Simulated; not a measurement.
**The energy per atom of GaN (P6_3mc)**

A reference phase for chemical potentials: GaN (P6_3mc).

Calculated with an electronic-structure code; plane-wave PAW DFT, PBEsol; relaxation of a reference phase for chemical potentials; PAW set soft_1.

## Step 1: Set-up

The structure is hexagonal, space group P6_3mc (No. 186). Conventional cell: a = 3.189 Å, b = 3.189 Å, c = 5.192 Å, α = 90.00°, β = 90.00°, γ = 120.00°. Nearest to Ga lie 4 N at 1.95 to 1.96 Å. Nearest to N lie 4 Ga at 1.95 to 1.96 Å. Farther neighbours and most contacts between anions are not listed.

## Step 2: Reference phase

Lattice and positions are set free, within the symmetry that the program keeps.

Input file pbesol/input.yaml:

```yaml
crystal:
  lattice:
    - [3.1889304, 0.0, 0.0]
    - [-1.5944652, 2.7616947, 0.0]
    - [0.0, 0.0, 5.1923572]
  atoms:
    - { symbol: Ga, position: [0.66666667, 0.33333333, 0.49908371] }
    - { symbol: Ga, position: [0.33333333, 0.66666667, 0.99908371] }
    - { symbol: "N", position: [0.66666667, 0.33333333, 0.87591629] }
    - { symbol: "N", position: [0.33333333, 0.66666667, 0.37591629] }
basis:
  ecutwfc: 420
  xc_grid: 2
hamiltonian:
  xc: pbesol
  pseudopotentials: { kind: paw, paw: { folder: soft_1 }, xc_functional: pbe }
kpoints:
  mp_grid: { grid: [10, 10, 5] }
scf:
  occupations: { method: fermi_dirac, width: 0.01 }
  max_iter: 150
output:
  forces: true
  stress: true
relax:
  f_tol: 0.01
  max_steps: 60
  cell: {}
checkpoint:
  write: "../pbesol.run"
  compress: false
  write_wavefunctions: false
  write_every: 100000
```

On the command line:

```console
$ dft run input.yaml --threads 4 --pin off --max-ram 15073MiB --backend cpu --events-out ev --progress --plain --runs-dir out
```

Numbers of over 12 decimals in the logs are rounded to 6 here.

Output:

```text
[... repeated set-up lines and file paths are left out, and long positions are rounded to six places ...]
Engine: dft, aarch64-unknown-linux-gnu
Pseudopotentials: kind: paw
Pseudopotential: Ga, paw, valence charge 13, recommended cutoff 420 eV (normal), soft_1/Ga.paw
Pseudopotential: N, paw, valence charge 5, recommended cutoff 420 eV (normal), soft_1/N.paw
Functional definition: PBEsol
  exchange = pbesol_x
  correlation = pbesol_c
Crystal: 4 atoms, lattice volume = 45.728 Å³
Basis set: ecut = 420 eV, 917 PW (Γ), exchange–correlation on 48×48×72 points (8 copies of the dense FFT grid, shifted against one another)
Bands: 22, of which v1, the nominal top of the filled ones, is band 18 counted from 1 (17 counted from 0)
Symmetry: 12 space group operations
Space group: P63mc (ITA 186), of the structure as read, at distance tolerance 3.6e-5 Å
k-points: 42 of 500 (time reversal used)
Non-local potential: Ga, projectors of the file, l = 0: 2, l = 1: 2, l = 2: 3, l = 3: 1
Non-local potential: N, projectors of the file, l = 0: 2, l = 1: 2, l = 2: 1
PAW form: soft (Blöchl's): semilocal exchange-correlation on the pseudo side does not see the compensation charge
PAW frozen core: Ga, regenerated for the run's functional, and the local potential with it (the file was generated under x = pbe(κ = 0.804, μ = 0.219515), c = pbe(β = 0.066725))
PAW frozen core: N, regenerated for the run's functional, and the local potential with it (the file was generated under x = pbe(κ = 0.804, μ = 0.219515), c = pbe(β = 0.066725))
PAW one-centre angular grid: Ga, 590 points (default); XC on 64 Gauss nodes
PAW one-centre angular grid: N, 110 points (default); XC on 64 Gauss nodes
Initial density: superposition of atomic densities (chi_scale 0.1, normalization cell, long waves kept (reshape's long-wave potential 0.00 eV rms))
Initial wavefunctions: pseudopotential atomic-orbital guess
Functional: x = pbesol(κ = 0.804, μ = 0.123457), c = pbesol(β = 0.046)
SCF iter   1: F=—  HF=-8246.847253 eV  |F-HF|=—  |Δ(HF+E_count)|=         —  Δρ=1.04e-1  dr2=4.16e0  ethr=3.10e-3  ⟨swp⟩=4.8  Hψ=3758  notcnv=0
preconditioner: auto → Resta (q_TF=auto, 2.622 Å⁻¹)  ε∞=4.9  [insulator: Δε(μ)=2.625 eV  Ē_g=16.790 eV  σ=0.010 eV  W_gap=1.00  n_scr=22 (ndim 8)  ℏωp=32.9 eV  f_vac=0.000  D(μ)=0.00/eV (n_scr^D=0)  ε∞_Penn≈4.9]
SCF iter   2: F=—  HF=-8245.822792 eV  |F-HF|=—  |Δ(HF+E_count)|=    1.02e0  Δρ=4.55e-2  dr2=5.00e-1  ethr=3.10e-3  ⟨swp⟩=2.1  Hψ=1814  notcnv=0
SCF iter   3: F=—  HF=-8245.721390 eV  |F-HF|=—  |Δ(HF+E_count)|=   1.01e-1  Δρ=1.65e-2  dr2=9.29e-2  ethr=1.39e-3  ⟨swp⟩=2.0  Hψ=1099  notcnv=0
SCF iter   4: F=—  HF=-8245.700144 eV  |F-HF|=—  |Δ(HF+E_count)|=   2.12e-2  Δρ=2.86e-3  dr2=4.69e-3  ethr=2.58e-4  ⟨swp⟩=3.0  Hψ=1830  notcnv=0
SCF iter   5: F=—  HF=-8245.699097 eV  |F-HF|=—  |Δ(HF+E_count)|=   1.05e-3  Δρ=2.55e-3  dr2=1.69e-3  ethr=1.30e-5  ⟨swp⟩=2.1  Hψ=1843  notcnv=0
SCF iter   6: F=—  HF=-8245.699629 eV  |F-HF|=—  |Δ(HF+E_count)|=   5.32e-4  Δρ=8.62e-4  dr2=2.38e-4  ethr=4.69e-6  ⟨swp⟩=3.0  Hψ=1786  notcnv=0
SCF iter   7: F=—  HF=-8245.699724 eV  |F-HF|=—  |Δ(HF+E_count)|=   9.48e-5  Δρ=1.75e-4  dr2=1.26e-5  ethr=6.61e-7  ⟨swp⟩=2.0  Hψ=1724  notcnv=0
SCF iter   8: F=—  HF=-8245.699722 eV  |F-HF|=—  |Δ(HF+E_count)|=   2.09e-6  Δρ=2.05e-5  dr2=1.58e-7  ethr=3.51e-8  ⟨swp⟩=2.0  Hψ=1632  notcnv=0
SCF iter   9: F=-8245.699722 eV  HF=-8245.699722 eV  |F-HF|=5.42e-10  |Δ(HF+E_count)|=   1.60e-7  Δρ=2.13e-6  dr2=1.81e-9  ethr=2.78e-10  ⟨swp⟩=4.0  Hψ=3354  notcnv=0
SCF 1 converged in 9 iterations: F = -8245.699722 eV  dr2 = 1.81e-9
  greatest PAW one-centre occupation: 0.995 electrons in one spin orbital (limit 2), on the Ga atom at site 1 (counted from 0), in its partial waves of l = 2
relax step   1: F+E_penalty+E_count = -8245.69972191 eV  Δ(F+E_penalty+E_count) = +0.000e0 eV  max|allowed force component| = 5.919e-3 eV/Å  Δτ_max = 0.0000 Å  P = -0.964 GPa  Ω = 45.728 Å³  (9 SCF iters, dr2 threshold 1.00e-7 eV, accepted)
[... the SCF cycles and remarks between the steps are left out from here to the last step ...]
relax step   2: F+E_penalty+E_count = -8245.70058965 eV  Δ(F+E_penalty+E_count) = -8.677e-4 eV  max|allowed force component| = 3.744e-3 eV/Å  Δτ_max = 0.0004 Å  P = -0.388 GPa  Ω = 45.588 Å³  energy of the carried Pulay correction = +2.628e-4 eV  (4 SCF iters, dr2 threshold 4.00e-7 eV, accepted)
relax step   3: F+E_penalty+E_count = -8245.70088179 eV  Δ(F+E_penalty+E_count) = -2.921e-4 eV  max|allowed force component| = 1.008e-3 eV/Å  Δτ_max = 0.0001 Å  P = +0.006 GPa  Ω = 45.494 Å³  energy of the carried Pulay correction = +4.408e-4 eV  (4 SCF iters, dr2 threshold 4.00e-7 eV, accepted)
Initial wavefunctions: pseudopotential atomic-orbital guess (no wavefunctions were taken with the density)
iter 1 solved again at ethr=2.03e-8 eV; its pass at ethr=3.10e-3 eV (dr2=7.31e-6 eV) is discarded
SCF iter   1: F=—  HF=-8245.700525 eV  |F-HF|=—  |Δ(HF+E_count)|=         —  Δρ=1.97e-5  dr2=4.20e-8  ethr=2.03e-8  ⟨swp⟩=3.0  Hψ=6732  notcnv=0
SCF iter   2: F=—  HF=-8245.700519 eV  |F-HF|=—  |Δ(HF+E_count)|=   6.44e-6  Δρ=1.43e-5  dr2=3.36e-8  ethr=1.17e-10  ⟨swp⟩=2.0  Hψ=1680  notcnv=0
SCF iter   3: F=—  HF=-8245.700519 eV  |F-HF|=—  |Δ(HF+E_count)|=   1.66e-8  Δρ=4.69e-6  dr2=4.13e-9  ethr=9.34e-11  ⟨swp⟩=2.5  Hψ=1648  notcnv=0
SCF iter   4: F=—  HF=-8245.700519 eV  |F-HF|=—  |Δ(HF+E_count)|=   2.10e-9  Δρ=8.42e-7  dr2=2.74e-10  ethr=1.15e-11  ⟨swp⟩=2.0  Hψ=1619  notcnv=0
SCF iter   5: F=—  HF=-8245.700519 eV  |F-HF|=—  |Δ(HF+E_count)|=  4.42e-10  Δρ=4.36e-7  dr2=9.50e-11  ethr=1.00e-12  ⟨swp⟩=2.1  Hψ=1575  notcnv=0
SCF iter   6: F=-8245.700519 eV  HF=-8245.700519 eV  |F-HF|=3.64e-12  |Δ(HF+E_count)|=  1.09e-11  Δρ=1.18e-7  dr2=5.01e-12  ethr=1.00e-12  ⟨swp⟩=4.0  Hψ=3318  notcnv=0
SCF 4 converged in 6 iterations: F = -8245.700519 eV  dr2 = 5.01e-12
relax step   4: F+E_penalty+E_count = -8245.70051853 eV  Δ(F+E_penalty+E_count) = +3.633e-4 eV  max|allowed force component| = 1.029e-3 eV/Å  Δτ_max = 0.0000 Å  P = -0.007 GPa  Ω = 45.494 Å³  stress off target by 1.14e-2 GPa  SCF on the basis re-selected at this cell (its energy is not comparable with the rows above)  (6 SCF iters)
basis re-selected at this cell: Δ(F+E_penalty+E_count) = +3.633e-4 eV, ΔP = -0.013 GPa vs the last step (what re-selecting the basis moved, of the pressure what is left beyond the Pulay correction that the steps carried, after the strain that the cell walked [...]
SCF converged after 6 iterations
Free energy (F): -8245.700519 eV
Harris-Foulkes:  -8245.700519 eV  (|F-HF|=3.64e-12)
Internal energy: -8245.700519 eV  (E = F + TS)
E sigma→0 (E₀):  -8245.700519 eV
Fermi energy:    10.550445 eV
--- Per-component energies (eV) ---
  E_band       = -13.553922
  E_kinetic    = 481.083426
  E_local      = -2826.276970  (includes V_loc(G=0)·N_el)
  E_nonlocal   = -107.496252
  E_hartree    = 1786.248077
  E_xc         = -242.666280
  E_vxc        = -261.374030  (∫ρ·V_xc dr)
  E_paw        = -4160.407652  (= ΣΔE_a)
  E_vpaw       = -871.987618  (= ΣTr[D̂ρ^β])
  E_aug_tail   = 0.001420  (compensation charges beyond the density's cutoff)
  E_ewald      = -3177.968445
  E_core_change = 1.782156  (= ΣΔE_core)
  E_smearing   = -0.000000  (= −TS)
  E_closure    = -0.000000  (closes the sum)
  Σ components = -8245.700519   (vs F -8245.700519, Δ=0.00e0)
--- Forces (eV/Å), atoms counted from 1 ---
  atom   1  Ga     0.00000000    -0.00000000     0.00102883
  atom   2  Ga     0.00000000     0.00000000     0.00102883
  atom   3  N     -0.00000000     0.00000000    -0.00102988
  atom   4  N      0.00000000    -0.00000000    -0.00102988
  max |Σ_I F_I| component: 2.10e-6 eV/Å
--- Stress (GPa, compression-positive) ---
       -0.011422      -0.000000       0.000000
       -0.000000      -0.011422       0.000000
        0.000000       0.000000       0.001212
  P = ⅓ Tr σ = -0.0072 GPa (-0.072 kbar)
--- Relaxed structure (3 steps of the walk, 3 accepted, 1 SCFs on fresh bases) ---
  F+E_penalty+E_count = -8245.70051853 eV   max|allowed force component| = 1.029e-3 eV/Å   (the final SCF, on the basis selected at the relaxed cell)
  cell:  # Å, volume = 45.4937 Å³
    - [3.182848, 0, 0]
    - [-1.591424, 2.756427, -1.6516773661415308e-19]
    - [0, -3.1053754081672957e-19, 5.185479]
  atoms:
    - { symbol: Ga, position: [0.666667, 0.333333, 0.499181] }
    - { symbol: Ga, position: [0.333333, 0.666667, 0.999181] }
    - { symbol: N, position: [0.666667, 0.333333, 0.875819] }
    - { symbol: N, position: [0.333333, 0.666667, 0.375819] }
```

It took 6.8 s on 4 threads of Arm Neoverse N1, shared host; peak memory 0.38 GiB; 25 s of CPU time.

Relaxation path:

| step | energy less that of the first step (eV) | largest force component (eV/Å) | pressure (GPa) | volume (Å³) |
| --- | --- | --- | --- | --- |
| 1 | 0.0000 | 0.0059 | -0.96 | 45.73 |
| 2 | -0.0009 | 0.0037 | -0.39 | 45.59 |
| 3 | -0.0012 | 0.0010 | 0.01 | 45.49 |
| 4* | -0.0008 | 0.0010 | -0.01 | 45.49 |

Relaxation steps marked * repeat the geometry before them on a plane-wave basis chosen anew for their cell, so energy and pressure can jump there.

Forces are held to the 12 operations that the run works with; a distortion that breaks them can't arise in this run.

| conventional cell, symmetrised | before | after | change |
| --- | --- | --- | --- |
| a (Å) | 3.189 | 3.183 | -0.2 % |
| b (Å) | 3.189 | 3.183 | -0.2 % |
| c (Å) | 5.192 | 5.185 | -0.1 % |
| volume (Å³/atom) | 11.43 | 11.37 | -0.5 % |

Final coordinates:

```
Ga N
1.0
     3.18285    0.00000    0.00000
    -1.59142    2.75643    0.00000
     0.00000    0.00000    5.18548
Ga N
2 2
Direct
  0.66667 0.33333 0.49918
  0.33333 0.66667 0.99918
  0.66667 0.33333 0.87582
  0.33333 0.66667 0.37582
```

Numbers from this step:

```
energy per atom on the program's zero : -2061.4251 eV
```

## Step 3: Results

| Property | Result |
| --- | --- |
| formation energy from Ga (alpha-Ga (Cmce)) and N (N2 molecule) | -0.584 eV/atom |
| volume per atom, start and end | 11.43 and 11.37 Å³ |
| cell vectors at the end, lengths | 3.183, 3.183, 5.185 Å |

What this shows: The cell shrank by 0.5 % in volume. The energy per atom is on the program's own zero and has a meaning only in differences between runs alike.

[Logs are printed without paths, hosts, clocks, repeated set-up lines and the standing remarks that a program may print on its own settings, such as how far it seeks lower states.]

[Elemental Th, Pa, Ac and Ra were run at their measured lattice, without relaxation.]

[Hosts, paths, dates, database ids (printed as entryN), source tags and the programs' standing remarks are cut or masked in the printed files.]
